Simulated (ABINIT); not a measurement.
Two runs on InP (F-43m).

Symmetry: F-43m, No. 216, cubic system. The conventional cell has a = 5.869 Å, b = 5.869 Å, c = 5.869 Å, α = 90.00°, β = 90.00°, γ = 90.00°. Nearest to In lie 4 P at 2.54 Å. Nearest to P lie 4 In at 2.54 Å. Farther neighbours are not listed.

```
In P
1.0
     0.00000    2.93435    2.93435
     2.93435    0.00000    2.93435
     2.93435    2.93435    0.00000
In P
1 1
Direct
  0.00000 0.00000 0.00000
  0.25000 0.25000 0.25000
```

The cell and positions come from the Crystallography Open Database and are kept as given unless a step says otherwise.

The first (ABINIT, G0W0 on PBE, norm-conserving files, 4×4×4 mesh, 145 bands, screening to 163.3 eV, Godby-Needs plasmon pole) moved the gap on the mesh from 0.69 eV to 1.35 eV.

Q: What gap does the second give (ABINIT, evGW0 on PBE, norm-conserving files, 4×4×4 mesh, 145 bands, screening to 163.3 eV, Godby-Needs plasmon pole, carried to self-consistency)?

1.43 eV, that is +0.09 eV from the first. Updating the levels in G widens the gap a little.

The 4×4×4 mesh is coarse for this cell, which bears on the long-range parts of exchange and screening.

The RPA ε∞ on this mesh reaches over 25; with a narrow direct gap a coarse mesh can overstate it, and the correction is then too small.

Wall times in the study that this comes from, which may hold more runs than are used here (ABINIT, PBE, InP, 2 atoms, cutoff 33 Ha), all on 8 MPI ranks of Arm Neoverse V1, shared host:

| run | k-mesh | bands | screening cutoff | frequencies | runs | wall time |
| --- | --- | --- | --- | --- | --- | --- |
| SCF | 6×6×6 | – | – | – | 1 | 8.6 s |
| states at fixed density | 4×4×4 | 153 | – | – | 1 | 31 s |
| screening | 4×4×4 | 145 | 6 Ha | plasmon pole | 1 | 29 s |
| G0W0 self-energy | 4×4×4 | 145 | 6 Ha | plasmon pole | 1 | 6.6 s |
| evGW0 self-energy, one cycle | 4×4×4 | 145 | 6 Ha | plasmon pole | 4 | 2.3 to 2.4 min each |

Each time is that of one step. Some steps read the files of earlier runs, which need not all be listed here.

[Paths, hosts, dates, memory and timing lines, banners, echoed tables and standing remarks are left out of the program output.]

[Logs are printed without paths, hosts, clocks, repeated set-up lines and the standing remarks that a program may print on its own settings, such as how far it seeks lower states.]

[Runs of the session that timed out or met a known fault of the program may be left out.]

[Hosts, paths, dates, database ids (printed as entryN), source tags and the programs' standing remarks are cut or masked in the printed files.]

[G0W0 gaps are taken among the corrected bands and points alone; a level outside them can change the order at an edge.]

[Where the unnamed code stands beside ABINIT at settings called matched, ABINIT's density can come from a denser mesh and the files from another edition; pairs whose starting gaps differed by over 0.03 eV were left out, so agreement reads better than it is.]
